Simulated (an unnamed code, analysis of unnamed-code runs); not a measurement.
# Ba2ZnF6 (I4/mmm), nudged elastic band: V_F hop (2.8 Å) (q = 0), part 2 of 5

Aim: the barrier of one jump in Ba2ZnF6 (I4/mmm) at charge 0: V_F hop (2.8 Å). The model is a cell of 36 host atoms with 1 F taken out; F is the atom that moves.

unnamed code; plane-wave PAW DFT, LDA; nudged elastic band between two relaxed defect structures.

So far: The structure; Relaxation of the start point, charge 0.

**3. Relaxation of the end point, charge 0**

Level of this step: plane-wave PAW DFT, LDA; relaxation of all atoms of a defect supercell (unnamed code).

The end point is relaxed in the same cell and settings, so that the two energies compare.

The input, q0_M1.end/input.yaml:

```yaml
crystal:
  lattice:
    - [0.0, -8.07388578, 0.0]
    - [8.07388578, 0.0, 0.0]
    - [-2.01847145, 2.01847145, 7.75712518]
  atoms:
    - { symbol: Ba, position: [0.42505015, 0.42505015, 0.7002006] }
    - { symbol: Ba, position: [0.07494985, 0.07494985, 0.2997994] }
[... 14 atom lines left out ...]
    - { symbol: F, position: [0.375, 0.625, 0.5] }
    - { symbol: F, position: [0.0, 0.75, 0.0] }
    - { symbol: Ba, position: [0.92505015, 0.42505015, 0.7002006] }
[... 3 atom lines left out ...]
    - { symbol: F, position: [0.68830179, 0.18830179, 0.75320716] }
[... 1 atom line left out ...]
    - { symbol: F, position: [0.689682, 0.689682, 0.758728] }
[... 3 atom lines left out ...]
    - { symbol: Ba, position: [0.57494985, 0.57494985, 0.2997994] }
    - { symbol: Zn, position: [0.75, 0.75, 0.0] }
[... 1 atom line left out ...]
    - { symbol: F, position: [0.75, 0.5, 0.0] }
    - { symbol: F, position: [0.625, 0.875, 0.5] }
    - { symbol: F, position: [0.875, 0.625, 0.5] }
    - { symbol: F, position: [0.5, 0.75, 0.0] }
basis:
  ecutwfc: 420
  xc_grid: 2
hamiltonian:
  xc: lda
kpoints:
  mp_grid: { grid: [1, 1, 1] }
magnetization:
  spin_polarized: true
  initial_magnetization: 1
  spin_locking: { lock_magnetization: hard }
scf:
  occupations: { method: fixed }
  max_iter: 60
output:
  forces: true
relax:
  f_tol: 0.02
  max_steps: 70
  random_displacement: { amplitude: 0.03, seed: 7252 }
```

On the command line:

```
> dft run input.yaml --threads 4 --pin off --max-ram 7536MiB --backend cpu --events-out ev --progress --plain --runs-dir out
```

Numbers of over 12 decimals in the logs are rounded to 6 here.

What it wrote:

```text
[...]
Crystal: 35 atoms, lattice volume = 505.669 Å³
Basis set: ecut = 420 eV, 9911 PW (Γ), exchange–correlation on 108×108×120 points (8 copies of the dense FFT grid, shifted against one another)
Bands: 180, of which v1, the nominal top of the filled ones, is band 145 counted from 1 (144 counted from 0)
Symmetry: 1 space group operations
k-points: 1
[...]
Starting moments: Σ|m| = 1 μB on 35 of 35 sites
[...]
SCF iter   1: F=—  HF=-77573.541471 eV  |F-HF|=—  |Δ(HF+E_count)|=         —  Δρ=9.25e-2 (↑9.25e-2 ↓9.10e-2)  dr2=1.48e2  dr2_m=6.49e-2  M=1.000 μB ∫|m|=1.040 μB  β_m=0.30  ethr=3.10e-3  ⟨swp⟩=7.0  Hψ=1392  notcnv=0  defer=58
[...]
- { symbol: F, position: [0.380311, 0.130903, 0.501099] }
    - { symbol: F, position: [0.007446, 0.300160, 0.028445] }
    - { symbol: Ba, position: [0.422553, 0.922515, 0.696456] }
    - { symbol: Ba, position: [0.075035, 0.580273, 0.301659] }
    - { symbol: Zn, position: [0.249994, 0.750997, 0.000134] }
    - { symbol: F, position: [0.311960, 0.811468, 0.250357] }
    - { symbol: F, position: [0.186152, 0.692776, 0.750012] }
[...]
- { symbol: Ba, position: [0.937277, 0.426665, 0.706199] }
    - { symbol: Ba, position: [0.573124, 0.065245, 0.292112] }
    - { symbol: Zn, position: [0.748574, 0.250958, -1.0663326778951576e-5] }
[...]
- { symbol: Ba, position: [0.927987, 0.926460, 0.697977] }
    - { symbol: Ba, position: [0.574149, 0.580576, 0.297194] }
    - { symbol: Zn, position: [0.749223, 0.747455, -0.005435] }
[...]
- { symbol: F, position: [0.701268, 0.504869, 0.017699] }
    - { symbol: F, position: [0.627048, 0.876705, 0.505748] }
    - { symbol: F, position: [0.872258, 0.621121, 0.498884] }
    - { symbol: F, position: [0.498699, 0.801781, -0.006726] }
[key lines of the parts left out:]
SCF converged after 7 iterations
Magnetization: 1.0000 μB (145.0000 up, 144.0000 down)
Free energy (F): -77531.123033 eV
Fermi energy:    10.423915 (↑ 10.423915, ↓ 5.861178) eV
```

Run time: 28 s. Hardware: 4 threads of Arm Neoverse V1, shared host; peak memory 0.79 GiB; 1.8 min of CPU time.

Step by step:

```
step  energy less that of the first step (eV)  largest force component (eV/Å)
   1                                   0.0000                          0.8087
   2                                  -0.0263                          0.7435
   3                                  -0.3698                          0.3093
   4                                  -0.5026                          0.1111
   5                                  -0.5543                          0.1297
   6                                  -0.5916                          0.0320
   7                                  -0.5949                          0.0095
```

The atoms that moved most (Å, from the sites as typed, ahead of the random displacement, the mean shift of all atoms taken out):

```
atom      dx      dy      dz  length
 F27  -0.414  -0.002  -0.207   0.463
 F32   0.003   0.432   0.140   0.454
 F35   0.431   0.000  -0.049   0.434
  F6   0.000   0.425   0.056   0.429
 F18  -0.424  -0.002  -0.006   0.424
 F24  -0.001  -0.389  -0.146   0.416
  F9   0.347   0.000   0.224   0.413
 F15   0.002  -0.407   0.000   0.407
```

Neighbours of F25 at the end:

```
atom  distance (Å)
Zn30         1.958
 Ba1         2.716
Ba19         2.736
 F17         2.762
 F32         2.765
 F34         2.771
 F18         2.824
 F35         2.884
```

Numbers from this step:

```yaml
free_energy: -77531.1230 eV
total_moment: 1 μB
integral_of_the_absolute_spin_density: 1.038 μB
spin_contamination: 2.50e-4
largest_move_from_the_ideal_geometry_of_this_structure_a_common_shift_of_the_far_atoms_taken_out: 0.4637 Å
```

The relaxation gained 0.595 eV and ended with a largest force component of 0.0095 eV/Å. The end lies 0.383 eV above the start.

[end of part 2 of 5]

[Logs are printed without paths, hosts, clocks, repeated set-up lines and the standing remarks that a program may print on its own settings, such as how far it seeks lower states.]

[Hosts, paths, dates, database ids (printed as entryN), source tags and the programs' standing remarks are cut or masked in the printed files.]
